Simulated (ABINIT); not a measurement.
**How the form of the self-energy moves the gap of CaS (Oldhamite)**

Aim: compare treatments of exchange, screening and correlation for the gap of CaS (Oldhamite).

Main program and level: ABINIT 10.8.3; PBE and many-body steps on it, plane waves.

The database entry behind the starting cell differs from later determinations by our own check (0.1 to 0.3 % short, probably kX units), so it need not match the best structure at ambient conditions.

**1. Set-up**

It takes space group Fm-3m (No. 225, cubic). The conventional cell has a = 5.686 Å, b = 5.686 Å, c = 5.686 Å, α = 90.00°, β = 90.00°, γ = 90.00°. Nearest to Ca lie 6 S at 2.84 Å. Nearest to S lie 6 Ca at 2.84 Å. Farther neighbours and most contacts between anions are not listed.

As a file:

```cif
data_structure
_symmetry_space_group_name_H-M 'P 1'
_symmetry_Int_Tables_number 1
_cell_length_a 4.0206
_cell_length_b 4.0206
_cell_length_c 4.0206
_cell_angle_alpha 60.000
_cell_angle_beta 60.000
_cell_angle_gamma 60.000
_cell_volume 45.96
loop_
_atom_site_label
_atom_site_type_symbol
_atom_site_fract_x
_atom_site_fract_y
_atom_site_fract_z
_atom_site_occupancy
Ca1 Ca 0.00000 0.00000 0.00000 1
S2 S 0.50000 0.50000 0.50000 1
```

The cell and positions come from the Crystallography Open Database and are kept as given unless a step says otherwise.

**2. Empty states on the mesh, 6×6×6 mesh, 207 bands**

This step: ABINIT 10.8.3; DFT, PBE, plane waves, norm-conserving pseudopotentials.

The sums over transitions need many empty states on a uniform mesh; this step solves for them.

Contents of run.abi:

```
acell 3*1.0 Angstrom
rprim 
  -0.000000000000 2.843000000000 2.843000000000
  2.843000000000 -0.000000000000 2.843000000000
  2.843000000000 2.843000000000 -0.000000000000
ntypat 2
znucl 20 16
natom 2
typat 1 2
xred 
  0.000000000000 0.000000000000 0.000000000000
  0.500000000000 0.500000000000 0.500000000000
pp_dirpath "pseudos"
pseudos "Ca.upf, S.upf"
ecut 28
ngkpt 6 6 6
nshiftk 1
shiftk 0 0 0
kptopt 1
chksymbreak 0
irdden 1
istwfk *1
nband 207
prtvol 0
optdriver 6
gwr_task "HDIAGO"
paral_kgb 0
occopt 1
indata_prefix "in"
outdata_prefix "out"
tmpdata_prefix "tmp"
```

The run is started by

```sh
$ OMP_NUM_THREADS=1 mpirun -n 4 abinit run.abi > log
```

What it wrote:

```text
.Version 10.8.3 of ABINIT. v10.8.2 released Aug 2026.

 Symmetries : space group Fm -3 m (#225); Bravais cF (face-center cubic)
[... echo of the input left out ...]
== DATASET  1 ==================================================================
-   mpi_nproc: 4, omp_nthreads: 1 (-1 if OMP is not activated)

--- !DatasetInfo
iteration_state: {dtset: 1, }
dimensions: {natom: 2, nkpt: 16, mband: 207, nsppol: 1, nspinor: 1, nspden: 1, mpw: 2210, }
cutoff_energies: {ecut:  28.0, pawecutdg:  -1.0, }
[...]
Indirect band gap semiconductor
 Fundamental gap:     2.353 (eV)
   VBM:     4.216 (eV) at k: [ 0.0000E+00,  0.0000E+00,  0.0000E+00]
   CBM:     6.569 (eV) at k: [ 5.0000E-01,  5.0000E-01,  0.0000E+00]
 Direct gap:         3.162 (eV) at k: [ 5.0000E-01,  5.0000E-01,  0.0000E+00]

== END DATASET(S) ==============================================================
================================================================================

 -outvars: echo values of variables after computation  --------
           etotal      0.0000000000E+00
            nband         207
             nkpt          16
          spgroup         225
 [... the other variables as echoed above ...]

 Calculation completed.
```

Elapsed: 43 s, on 4 MPI ranks of Arm Neoverse V1, shared host; peak memory 1.3 GiB; 2.9 min of CPU time.

This step gave:

```yaml
gap: 2.353 eV
k_of_the_valence_top: 0, 0, 0
k_of_the_conduction_bottom: 0.5, 0.5, 0
least_direct_gap: 3.162 eV
k_points_computed: 16
lowest_point_of_the_top_converged_band_above_the_valence_top: 136.4344 eV
```

On this mesh the gap is 2.353 eV.

The density comes from a self-consistent run that is not shown.

**3. Screening, 6×6×6 mesh, 199 bands, screening to 228.6 eV**

The RPA dielectric matrix is built and inverted for each q.

This step: RPA screening on PBE, plane waves, norm-conserving pseudopotentials.

Changes to run.abi since step 2:

```diff
@@ -20,10 +20,11 @@
 chksymbreak 0
-irdden 1
 istwfk *1
-nband 207
-prtvol 0
-optdriver 6
-gwr_task "HDIAGO"
-paral_kgb 0
 occopt 1
+irdwfk 1
+optdriver 3
+nband 199
+ecuteps 8.4
+inclvkb 2
+awtr 1
+symchi 1
 indata_prefix "in"
```

What it wrote:

```text
.Version 10.8.3 of ABINIT. v10.8.2 released Aug 2026.

 Symmetries : space group Fm -3 m (#225); Bravais cF (face-center cubic)
[... echo of the input left out ...]
== DATASET  1 ==================================================================
-   mpi_nproc: 4, omp_nthreads: 1 (-1 if OMP is not activated)

--- !DatasetInfo
iteration_state: {dtset: 1, }
dimensions: {natom: 2, nkpt: 16, mband: 199, nsppol: 1, nspinor: 1, nspden: 1, mpw: 2210, }
cutoff_energies: {ecut:  28.0, pawecutdg:  -1.0, }
electrons: {nelect:   1.60000000E+01, charge:   0.00000000E+00, occopt:   1.00000000E+00, tsmear:   1.00000000E-02, }

 SCREENING: Calculation of the susceptibility and dielectric matrices

 Based on a program developped by R.W. Godby, V. Olevano, G. Onida, and L. Reining.
 Incorporated in ABINIT by V. Olevano, G.-M. Rignanese, and M. Torrent.
.Using double precision arithmetic ; gwpc =  8

[... cell and pseudopotentials left out ...]
--------------------------------------------------------------------------------

 ==== K-mesh for the wavefunctions ====
 Number of points in the irreducible wedge :    16
[... list of points left out ...]
 Together with 48 symmetry operations and time-reversal symmetry
 yields   216 points in the full Brillouin Zone.

 ==== Q-mesh for the screening function ====
 Number of points in the irreducible wedge :    16
[... list of points left out ...]
 Together with 48 symmetry operations and time-reversal symmetry
 yields   216 points in the full Brillouin Zone.

 setmesh: FFT mesh size selected  =    27x   27x   27
          total number of points  =        19683

 vcoul_init : cutoff-mode = AUXILIARY_FUNCTION
 q-points for optical limit:   1
     1)      0.000010    0.000020    0.000030

- screening: taking advantage of time-reversal symmetry
- Maximum band index for partially occupied states nbvw = 8
- Remaining bands to be divided among processors   nbcw = 191
- Number of bands treated by each node ~47

 Number of electrons calculated from density =   16.0000; Expected =   16.0000
 average of density, n =  0.051590
 r_s =    1.6664
 omega_plasma =   21.9097 [eV]

 calculating chi0 at frequencies [eV] :
  1    0.000000E+00    0.000000E+00
  2    0.000000E+00    2.190973E+01

--------------------------------------------------------------------------------
  q-point number  1        q = ( 0.000000, 0.000000, 0.000000) [r.l.u.]
--------------------------------------------------------------------------------
[... chi0 elements left out ...]
 For q-point:  0.000010 0.000020 0.000030
  dielectric constant =   4.7054
  dielectric constant without local fields =   5.5360

  Average fulfillment of the sum rule on Im[epsilon] for q-point    1 :     82.76  [%]
[... wings left out ...]
  q-point number  2        q = ( 0.166667, 0.000000, 0.000000) [r.l.u.]
--------------------------------------------------------------------------------
[... chi0 elements left out ...]
  Average fulfillment of the sum rule on Im[epsilon] for q-point    2 :     85.94  [%]

 [... 14 further q-points ...]
```

Wall time 5.3 min (4 MPI ranks); peak memory 1.7 GiB.

Numbers from this step:

* ε∞ with local fields, on this mesh, along the program's q direction: 4.705
* the same without local fields: 5.536
* plasma frequency: 21.91 eV
* plane waves in the screening matrix: 339

Local fields lower ε∞ by 15 %.

**4. G0W0, Godby-Needs plasmon pole**

The self-energy is evaluated for the states that the input lists, and the levels follow from it, in one-shot runs by the linearised quasiparticle equation.

This step: G0W0 on PBE, plane waves, norm-conserving pseudopotentials.

Changes to run.abi since step 3:

```diff
@@ -23,8 +23,17 @@
 irdwfk 1
-optdriver 3
+optdriver 4
 nband 199
+gwcalctyp 0
+ecutsigx 28
+symsigma 1
+nkptgw 2
+kptgw 
+  0.0000000000 0.0000000000 0.0000000000
+  0.5000000000 0.5000000000 0.0000000000
+bdgw 
+  6 11
+  7 10
 ecuteps 8.4
-inclvkb 2
-awtr 1
-symchi 1
+irdscr 1
+ppmodel 1
 indata_prefix "in"
```

What it wrote:

```text
.Version 10.8.3 of ABINIT. v10.8.2 released Aug 2026.

 Symmetries : space group Fm -3 m (#225); Bravais cF (face-center cubic)
[... echo of the input left out ...]
== DATASET  1 ==================================================================
-   mpi_nproc: 4, omp_nthreads: 1 (-1 if OMP is not activated)

--- !DatasetInfo
iteration_state: {dtset: 1, }
dimensions: {natom: 2, nkpt: 16, mband: 199, nsppol: 1, nspinor: 1, nspden: 1, mpw: 2210, }
cutoff_energies: {ecut:  28.0, pawecutdg:  -1.0, }
electrons: {nelect:   1.60000000E+01, charge:   0.00000000E+00, occopt:   1.00000000E+00, tsmear:   1.00000000E-02, }

 SIGMA: Calculation of the GW corrections

 Based on a program developped by R.W. Godby, V. Olevano, G. Onida, and L. Reining.
 Incorporated in ABINIT by V. Olevano, G.-M. Rignanese, and M. Torrent.
.Using double precision arithmetic ; gwpc =  8

[... cell and pseudopotentials left out ...]
--------------------------------------------------------------------------------

 ==== K-mesh for the wavefunctions ====
 Number of points in the irreducible wedge :    16
[... list of points left out ...]
 Together with 48 symmetry operations and time-reversal symmetry
 yields   216 points in the full Brillouin Zone.

 ==== Q-mesh for screening function ====
 Number of points in the irreducible wedge :    16
[... list of points left out ...]
 Together with 48 symmetry operations and time-reversal symmetry
 yields   216 points in the full Brillouin Zone.

 vcoul_init : cutoff-mode = AUXILIARY_FUNCTION
 q-points for optical limit:   1
     1)      0.000010    0.000020    0.000030
 setmesh: FFT mesh size selected  =    40x   40x   40
          total number of points  =        64000

 Number of electrons calculated from density =   16.0000; Expected =   16.0000
 average of density, n =  0.051590
 r_s =    1.6664
 omega_plasma =   21.9097 [eV]

 === KS Band Gaps ===
  >>>> For spin  1
   Minimum direct gap =   3.1624 [eV], located at k-point      :   0.5000  0.5000  0.0000
   Fundamental gap    =   2.3533 [eV], Top of valence bands at :   0.0000  0.0000  0.0000
                                       Bottom of conduction at :   0.5000  0.5000  0.0000
 SIGMA fundamental parameters:
 PLASMON POLE MODEL  1
 number of plane-waves for SigmaX                 2133
 number of plane-waves for SigmaC and W            339
 number of plane-waves for wavefunctions          2133
 number of bands                                   199
 number of independent spin polarizations            1
 number of spinorial components                      1
 number of k-points in IBZ                          16
 number of q-points in IBZ                          16
 number of symmetry operations                      48
 number of k-points in BZ                          216
 number of q-points in BZ                          216
 number of frequencies for dSigma/dE                 9
 frequency step for dSigma/dE [eV]                0.25
 number of omega for Sigma on real axis              0
 max omega for Sigma on real axis  [eV]           0.00
 zcut for avoiding poles [eV]                     0.10

 EPSILON^-1 parameters (SCR file):
 dimension of the eps^-1 matrix on file            339
 dimension of the eps^-1 matrix used               339
 number of plane-waves for wavefunctions          2133
 number of bands                                   199
 number of q-points in IBZ                          16
 number of frequencies                               2
 number of real frequencies                          1
 number of imag frequencies                          1

 matrix elements of self-energy operator (all in [eV])

 Perturbative Calculation

--- !SelfEnergy_ee
iteration_state: {dtset: 1, }
kpoint     : [   0.000,    0.000,    0.000, ]
spin       : 1
KS_gap     :    4.163
QP_gap     :    6.575
Delta_QP_KS:    2.412
data: !SigmaeeData |
     Band     E0 <VxcDFT>   SigX SigC(E0)      Z dSigC/dE  Sig(E)    E-E0       E
        6   4.216 -13.121 -16.165   1.508   0.782  -0.279 -14.322  -1.201   3.015
        7   4.216 -13.121 -16.165   1.508   0.782  -0.279 -14.322  -1.201   3.015
        8   4.216 -13.121 -16.165   1.508   0.782  -0.279 -14.322  -1.201   3.015
        9   8.379 -12.202  -6.230  -4.474   0.809  -0.236 -10.991   1.212   9.590
       10   8.379 -12.202  -6.230  -4.474   0.809  -0.236 -10.991   1.212   9.590
       11   8.379 -12.202  -6.230  -4.474   0.809  -0.236 -10.991   1.212   9.590

--- !SelfEnergy_ee
iteration_state: {dtset: 1, }
kpoint     : [   0.500,    0.500,    0.000, ]
spin       : 1
KS_gap     :    3.162
QP_gap     :    5.179
Delta_QP_KS:    2.017
data: !SigmaeeData |
     Band     E0 <VxcDFT>   SigX SigC(E0)      Z dSigC/dE  Sig(E)    E-E0       E
        7   3.407 -12.647 -16.072   1.776   0.780  -0.283 -13.932  -1.286   2.121
        8   3.407 -12.647 -16.072   1.776   0.780  -0.283 -13.932  -1.286   2.121
        9   6.569 -10.205  -5.492  -3.820   0.819  -0.221  -9.474   0.731   7.300
       10   9.816 -15.060  -8.148  -4.760   0.801  -0.249 -13.336   1.723  11.539

== END DATASET(S) ==============================================================
================================================================================

 -outvars: echo values of variables after computation  --------
           etotal      0.0000000000E+00
            nband         199
             nkpt          16
          spgroup         225
 [... the other variables as echoed above ...]

 Calculation completed.
```

Run time: 61 s. Hardware: 4 MPI ranks; peak memory 1.9 GiB.

Numbers from this step:

```
G0W0 gap on the points computed              : 4.285 eV
starting gap on the mesh                     : 2.353 eV
k of the valence top                         : 0, 0, 0
k of the conduction bottom                   : 0.5, 0.5, 0
Z at the valence top                         : 0.782
Z at the conduction bottom                   : 0.819
least direct G0W0 gap on the computed points : 5.179 eV
```

The gap on the mesh goes from 2.35 eV to 4.29 eV, a correction of +1.93 eV.

**5. G0W0, Hybertsen-Louie plasmon pole**

Changes to run.abi since step 4:

```diff
@@ -37,3 +37,3 @@
 irdscr 1
-ppmodel 1
+ppmodel 2
 indata_prefix "in"
```

What it wrote:

```text
.Version 10.8.3 of ABINIT. v10.8.2 released Aug 2026.

 Symmetries : space group Fm -3 m (#225); Bravais cF (face-center cubic)
[... echo of the input left out ...]
== DATASET  1 ==================================================================
-   mpi_nproc: 4, omp_nthreads: 1 (-1 if OMP is not activated)

--- !DatasetInfo
iteration_state: {dtset: 1, }
dimensions: {natom: 2, nkpt: 16, mband: 199, nsppol: 1, nspinor: 1, nspden: 1, mpw: 2210, }
cutoff_energies: {ecut:  28.0, pawecutdg:  -1.0, }
electrons: {nelect:   1.60000000E+01, charge:   0.00000000E+00, occopt:   1.00000000E+00, tsmear:   1.00000000E-02, }

 SIGMA: Calculation of the GW corrections

 Based on a program developped by R.W. Godby, V. Olevano, G. Onida, and L. Reining.
 Incorporated in ABINIT by V. Olevano, G.-M. Rignanese, and M. Torrent.
.Using double precision arithmetic ; gwpc =  8

[... cell and pseudopotentials left out ...]
--------------------------------------------------------------------------------

 ==== K-mesh for the wavefunctions ====
 Number of points in the irreducible wedge :    16
[... list of points left out ...]
 Together with 48 symmetry operations and time-reversal symmetry
 yields   216 points in the full Brillouin Zone.

 ==== Q-mesh for screening function ====
 Number of points in the irreducible wedge :    16
[... list of points left out ...]
 Together with 48 symmetry operations and time-reversal symmetry
 yields   216 points in the full Brillouin Zone.

 vcoul_init : cutoff-mode = AUXILIARY_FUNCTION
 q-points for optical limit:   1
     1)      0.000010    0.000020    0.000030
 setmesh: FFT mesh size selected  =    40x   40x   40
          total number of points  =        64000

 Number of electrons calculated from density =   16.0000; Expected =   16.0000
[...]
number of omega for Sigma on real axis              0
 max omega for Sigma on real axis  [eV]           0.00
 zcut for avoiding poles [eV]                     0.10

 EPSILON^-1 parameters (SCR file):
 dimension of the eps^-1 matrix on file            339
 dimension of the eps^-1 matrix used               339
 number of plane-waves for wavefunctions          2133
 number of bands                                   199
 number of q-points in IBZ                          16
 number of frequencies                               2
 number of real frequencies                          1
 number of imag frequencies                          1

 matrix elements of self-energy operator (all in [eV])

 Perturbative Calculation

--- !SelfEnergy_ee
iteration_state: {dtset: 1, }
kpoint     : [   0.000,    0.000,    0.000, ]
spin       : 1
KS_gap     :    4.163
QP_gap     :    6.638
Delta_QP_KS:    2.475
data: !SigmaeeData |
     Band     E0 <VxcDFT>   SigX SigC(E0)      Z dSigC/dE  Sig(E)    E-E0       E
        6   4.216 -13.121 -16.165   1.135   0.833  -0.201 -14.710  -1.589   2.627
        7   4.216 -13.121 -16.165   1.135   0.833  -0.201 -14.710  -1.589   2.627
        8   4.216 -13.121 -16.165   1.135   0.833  -0.201 -14.710  -1.589   2.627
[...]
--- !SelfEnergy_ee
iteration_state: {dtset: 1, }
kpoint     : [   0.500,    0.500,    0.000, ]
spin       : 1
KS_gap     :    3.162
QP_gap     :    5.236
Delta_QP_KS:    2.074
data: !SigmaeeData |
     Band     E0 <VxcDFT>   SigX SigC(E0)      Z dSigC/dE  Sig(E)    E-E0       E
[...]
9   6.569 -10.205  -5.492  -4.251   0.852  -0.174  -9.812   0.393   6.963
       10   9.816 -15.060  -8.148  -5.246   0.834  -0.198 -13.670   1.390  11.206

== END DATASET(S) ==============================================================
================================================================================

 -outvars: echo values of variables after computation  --------
           etotal      0.0000000000E+00
            nband         199
             nkpt          16
          spgroup         225
 [... the other variables as echoed above ...]

 Calculation completed.
```

The job ended after 59 s (4 MPI ranks; peak memory 1.8 GiB).

This step gave:

- G0W0 gap on the points computed: 4.336 eV
- starting gap on the mesh: 2.353 eV
- k of the valence top: 0, 0, 0
- k of the conduction bottom: 0.5, 0.5, 0
- Z at the valence top: 0.833
- Z at the conduction bottom: 0.852
- least direct G0W0 gap on the computed points: 5.237 eV

Against G0W0 in ABINIT (6×6×6 mesh, 199 bands, screening to 228.6 eV, Godby-Needs plasmon pole), the gap moves by +0.051 eV.

**6. G0W0, von der Linden-Horsch plasmon pole**

Changes to run.abi since step 5:

```diff
@@ -37,3 +37,3 @@
 irdscr 1
-ppmodel 2
+ppmodel 3
 indata_prefix "in"
```

What it wrote:

```text
.Version 10.8.3 of ABINIT. v10.8.2 released Aug 2026.

 Symmetries : space group Fm -3 m (#225); Bravais cF (face-center cubic)
[... echo of the input left out ...]
== DATASET  1 ==================================================================
-   mpi_nproc: 4, omp_nthreads: 1 (-1 if OMP is not activated)

--- !DatasetInfo
iteration_state: {dtset: 1, }
dimensions: {natom: 2, nkpt: 16, mband: 199, nsppol: 1, nspinor: 1, nspden: 1, mpw: 2210, }
cutoff_energies: {ecut:  28.0, pawecutdg:  -1.0, }
[...]
Band     E0 <VxcDFT>   SigX SigC(E0)      Z dSigC/dE  Sig(E)    E-E0       E
[...]
9   6.569 -10.205  -5.492  -4.298   0.870  -0.149  -9.844   0.361   6.930
       10   9.816 -15.060  -8.148  -5.108   0.855  -0.169 -13.517   1.543  11.359

== END DATASET(S) ==============================================================
================================================================================

 -outvars: echo values of variables after computation  --------
           etotal      0.0000000000E+00
            nband         199
             nkpt          16
          spgroup         225
 [... the other variables as echoed above ...]

 Calculation completed.
```

Wall time 24 s (4 MPI ranks); peak memory 1.7 GiB; 96 s of CPU time.

Numbers from this step:

```yaml
g0w0_gap_on_the_points_computed: 4.451 eV
starting_gap_on_the_mesh: 2.353 eV
k_of_the_valence_top: 0, 0, 0
k_of_the_conduction_bottom: 0.5, 0.5, 0
least_direct_g0w0_gap_on_the_computed_points: 5.378 eV
```

Against G0W0 in ABINIT (6×6×6 mesh, 199 bands, screening to 228.6 eV, Godby-Needs plasmon pole), the gap moves by +0.166 eV.

(Continued in part 2 of 2.)

[Paths, hosts, dates, memory and timing lines, banners, echoed tables and standing remarks are left out of the program output.]

[Logs are printed without paths, hosts, clocks, repeated set-up lines and the standing remarks that a program may print on its own settings, such as how far it seeks lower states.]

[Runs of the session that timed out or met a known fault of the program may be left out.]

[Hosts, paths, dates, database ids (printed as entryN), source tags and the programs' standing remarks are cut or masked in the printed files.]

[G0W0 gaps are taken among the corrected bands and points alone; a level outside them can change the order at an edge.]

[Where the unnamed code stands beside ABINIT at settings called matched, ABINIT's density can come from a denser mesh and the files from another edition; pairs whose starting gaps differed by over 0.03 eV were left out, so agreement reads better than it is.]
